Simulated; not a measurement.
# SrO (Fm-3m): V_O, q = +2, part 2 of 2

Aim: the structure, spin and electronic states of V_O in SrO (Fm-3m) with charge +2. The model is a cell of 54 host atoms with 1 O taken out.

Plane-wave PAW DFT, r2SCAN; relaxation and single points of a defect supercell at fixed charge in a uniform background.

So far: The structure; Relaxing the atoms, r2SCAN.

## 3. Single point

Level of this step: plane-wave PAW DFT, r2SCAN; single point of a charged defect supercell on the structure relaxed with r2SCAN; PAW set soft_1.

The relaxed structure is kept and the sampling changed to a 2×2×2 shifted mesh. This run also reports how far each state near the gap is spread.

The sampling is now a 2×2×2 shifted mesh.

qp2.point/input.yaml reads:

```yaml
crystal:
  checkpoint: "../qp2.relax.run"
  host: checkpoint
total_charge: 2
basis:
  ecutwfc: 500
  xc_grid: 2
hamiltonian:
  xc: r2scan
  pseudopotentials: { kind: paw, paw: { folder: soft_1 } }
kpoints:
  mp_grid: { grid: [2, 2, 2], shift: [0.5, 0.5, 0.5] }
scf:
  occupations: { method: fermi_dirac, width: 0.01 }
  max_iter: 60
output:
  forces: true
  eigenvalues: true
  charged_corrections:
    epsilon: 3.86
    static_epsilon: 21.43
    defect_position: [0.666667, 0.666667, 0.333333]
  eigenstates: { localisation: true }
  populations: true
checkpoint:
  read: "../qp2.relax.run"
  write: "../qp2.point.run"
  compress: false
  write_wavefunctions: false
  write_every: 100000
```

The run is started by

```console
> dft run input.yaml --threads 4 --pin off --max-ram 15073MiB --backend cpu --events-out ev --progress --plain --runs-dir out
```

Numbers of over 12 decimals in the logs are rounded to 6 here.

The program printed:

```text
[...]
crystal.checkpoint: the structure is that of <dir>, a `relax` run, at its step 5: its result, under r2scan at a charge of 2 e; 53 atoms read, 0 with a starting moment; crystal.structure_sha256 for this input is
[...]
Crystal: 53 atoms, lattice volume = 846.519 Å³
Basis set: ecut = 500 eV, 21595 PW (Γ), exchange–correlation on 160×160×160 points (8 copies of the dense FFT grid, shifted against one another)
Bands: 265, of which v1, the nominal top of the filled ones, is band 212 counted from 1 (211 counted from 0)
Symmetry: 1 space group operations
[...]
k-points: 4 of 8 (time reversal used)
[...]
Stability of the state it starts from, as read at its close in the unpolarized treatment: not read negative (Ritz values of 1 − χ₀K, real part plus size of imaginary part, from 1.0 to 1.8, by its mixing steps under no symmetry)
[...]
SCF iter   1: F=—  HF=-110877.833011 eV  |F-HF|=—  |Δ(HF+E_count)|=         —  Δρ=6.01e-4  dr2=3.20e-3  dr2_τ=1.66e-4  ethr=3.74e-7  ⟨swp⟩=12.0  Hψ=10743  notcnv=0  defer=32
eigensolver tolerance schedule calibrated: the retry pair's looser diagonalisation under-reported the residual by θ = 0.51 (0.13/decade); [...]
[...]
SCF iter   2: F=—  HF=-110877.832319 eV  |F-HF|=—  |Δ(HF+E_count)|=   6.92e-4  Δρ=2.80e-4  dr2=3.06e-4  dr2_τ=1.17e-4  ethr=3.74e-7  ⟨swp⟩=2.0  Hψ=1968  notcnv=0  defer=45
[...]
SCF iter   7: F=-110877.834345 eV  HF=-110877.834345 eV  |F-HF|=1.66e-9  |Δ(HF+E_count)|=   1.80e-8  Δρ=8.02e-7  dr2=7.37e-9  dr2_τ=2.40e-10  ethr=1.42e-11  ⟨swp⟩=4.0  Hψ=3060  notcnv=0
SCF 1 converged in 7 iterations: F = -110877.834345 eV  dr2 = 7.37e-9
[...]
SCF converged after 7 iterations
Free energy (F): -110877.834345 eV
[...]
Internal energy: -110877.834345 eV  (E = F + TS)
E sigma→0 (E₀):  -110877.834345 eV
Fermi energy:    9.724465 eV
[...]
--- Forces (eV/Å), atoms counted from 1 ---
  atom   1  Sr    -0.00408398    -0.00386656    -0.00241902
  atom   2  O     -0.00995228    -0.01078017    -0.00563960
  [... 7 atoms left out ...]
  atom  10  O     -0.00655740     0.00686567    -0.00021540
  [... 3 atoms left out ...]
  atom  14  O     -0.00717737     0.00014430     0.00659559
  [... 1 atom left out ...]
  atom  16  O     -0.00013140     0.00739322     0.00741472
  [... 10 atoms left out ...]
  atom  27  Sr    -0.00618699    -0.00577245     0.01963475
  [... 3 atoms left out ...]
  atom  31  Sr    -0.00499617     0.01990075    -0.00636163
  [... 1 atom left out ...]
  atom  33  Sr    -0.01985773     0.00541524     0.00606725
  [... 9 atoms left out ...]
  atom  43  Sr     0.01979452    -0.00555360    -0.00704389
  [... 1 atom left out ...]
  atom  45  Sr     0.00506065    -0.01961613     0.00565956
  atom  46  O     -0.00697906     0.00038884    -0.00743031
  [... 2 atoms left out ...]
  atom  49  Sr     0.00520532     0.00587420    -0.02029293
  [... 4 atoms left out ...]
  max |Σ_I F_I| component: 1.44e-2 eV/Å
--- Charged-cell corrections in eV (Makov–Payne, q = +2.000 e, ε = 3.860 of the electrons, 21.430 with the ions) ---
[...]
E_corr1          = +2.278008  (monopole, q²α_M/2εL)
  F Makov-Payne    = n/a  (the rows are of the electrons' constant alone; dft place-levels tells what screens the charge)
[...]
--- Band table (eV) ---
[...]
[... further k-points left out ...]
--- Löwdin populations: 53 sites ---
  site symbol       q [e]
     0     Sr      8.3163
     1      O      7.3650
  [... 7 atoms left out ...]
     9      O      7.3788
  [... 3 atoms left out ...]
    13      O      7.3788
  [... 1 atom left out ...]
    15      O      7.3787
  [... 10 atoms left out ...]
    26     Sr      8.3099
  [... 3 atoms left out ...]
    30     Sr      8.3099
  [... 1 atom left out ...]
    32     Sr      8.3099
  [... 9 atoms left out ...]
    42     Sr      8.3099
  [... 1 atom left out ...]
    44     Sr      8.3099
    45      O      7.3787
  [... 2 atoms left out ...]
    48     Sr      8.3100
  [... 4 atoms left out ...]
  spilling = 0.018167 (of n_electrons = 424.000000)
```

Run time: 91 s. Hardware: 4 threads of Arm Neoverse V2, shared host; peak memory 5.1 GiB; 5.7 min of CPU time.

Under r2SCAN at a 2×2×2 shifted mesh the largest force component on this structure is 0.02 eV/Å.

From eigenstates.tsv, first k-point; energies on the run's zero. The participation number counts the atoms that a state is spread over, of 53; bands count from 0.

| spin | band | energy (eV) | occupation | participation | largest share on | share |
| --- | --- | --- | --- | --- | --- | --- |
| both | 206 | 8.451 | 2.00 | 20.3 | O26 | 0.09 |
| both | 207 | 8.468 | 2.00 | 17.8 | O6 | 0.11 |
| both | 208 | 8.468 | 2.00 | 17.9 | O6 | 0.11 |
| both | 209 | 8.488 | 2.00 | 17.0 | O4 | 0.09 |
| both | 210 | 8.523 | 2.00 | 17.8 | O4 | 0.08 |
| both | 211 | 8.523 | 2.00 | 17.8 | O18 | 0.08 |
| both | 212 | 10.907 | 0.00 | 9.0 | Sr27 | 0.14 |
| both | 213 | 12.802 | 0.00 | 48.4 | Sr37 | 0.03 |
| both | 214 | 12.802 | 0.00 | 48.4 | Sr47 | 0.03 |
| both | 215 | 12.812 | 0.00 | 46.1 | Sr5 | 0.04 |
| both | 216 | 13.308 | 0.00 | 47.8 | Sr9 | 0.03 |

Under r2SCAN at the first k-point of a 2×2×2 shifted mesh, the highest filled state is spread over 18 of 53 atoms, and the lowest empty one, 2.38 eV above it, is spread over 9 of 53 atoms.

Löwdin populations of the atoms near the centre, and their excess over far atoms of the same element, which can also hold differences between inequivalent host sites (the log counts sites from 0):

```csv
atom,distance from the centre (Å),electrons,excess
Sr43,2.64,8.310,-0.006
Sr45,2.64,8.310,-0.006
Sr49,2.65,8.310,-0.006
Sr27,2.65,8.310,-0.006
Sr31,2.65,8.310,-0.006
Sr33,2.65,8.310,-0.006
O16,3.47,7.379,0.004
O10,3.47,7.379,0.004
```

From the caveats of place-levels on the r2SCAN run of this state at a 2×2×2 shifted mesh, each cut to its opening words:

- charge +2: it parts from the run that its charge is read beside by 2 carriers, of which the mean alone is read, by its potential at epsilon 3.86, taken for that of held [...]
- charge +2: its alignment with the host at atomic sites is doubtful: the cell is too small to show whether the defect's potential has decayed: take a larger one

## 4. What came out

```json
{"charge": "+2", "total moment": "none, the run has no spin polarisation", "energy gained in the first finished relaxation of this state as set up": "1.71 eV, from the randomly displaced start", "largest displacement from the ideal sites": "0.14 Å", "atoms nearest to the centre": "Sr 2.64, Sr 2.64, Sr 2.65, Sr 2.65, Sr 2.65, Sr 2.65 Å", "correction by place-levels, image charge and alignment (r2SCAN)": "0.36 eV", "highest filled state at the first k-point": "spread over 18 of 53 atoms", "lowest empty state at the first k-point": "2.38 eV above it, spread over 9 of 53 atoms"}
```

At charge +2 the cell relaxes by 1.71 eV from its start (a figure that depends in part on that start) in its first finished relaxation; after the last one (r2SCAN) atoms stand up to 0.14 Å from the ideal sites; at the first k-point the highest filled state is spread over 18 of 53 atoms and the lowest empty one lies 2.38 eV above it. place-levels (r2SCAN) holds charge +2 at 0 μB, and puts (+2/+1) at 1.62 eV above the valence top, with a gap of 3.74 eV. The energy fell by 1.711 eV from the randomly displaced start; against the sites as typed, Sr31 ends farthest off, by 0.14 Å, once the mean shift is taken out. Against a neutral run at the same places, place-levels reads the difference in charge as narrow (1.28 Å where it is widest against the cell, wide from 1.50 Å); the carrier so read can be that of either run. What this leaves open: r2SCAN makes the gap too small and tends to spread out bound carriers.

[Logs are printed without paths, hosts, clocks, repeated set-up lines and the standing remarks that a program may print on its own settings, such as how far it seeks lower states.]

[Hosts, paths, dates, database ids (printed as entryN), source tags and the programs' standing remarks are cut or masked in the printed files.]

[A defect's name tells the site on which it was built; relaxed atoms can leave that site.]

[For some hosts the program warned that the k-mesh of the response run may be too coarse for force constants and the static dielectric constant; such warnings are not shown here.]
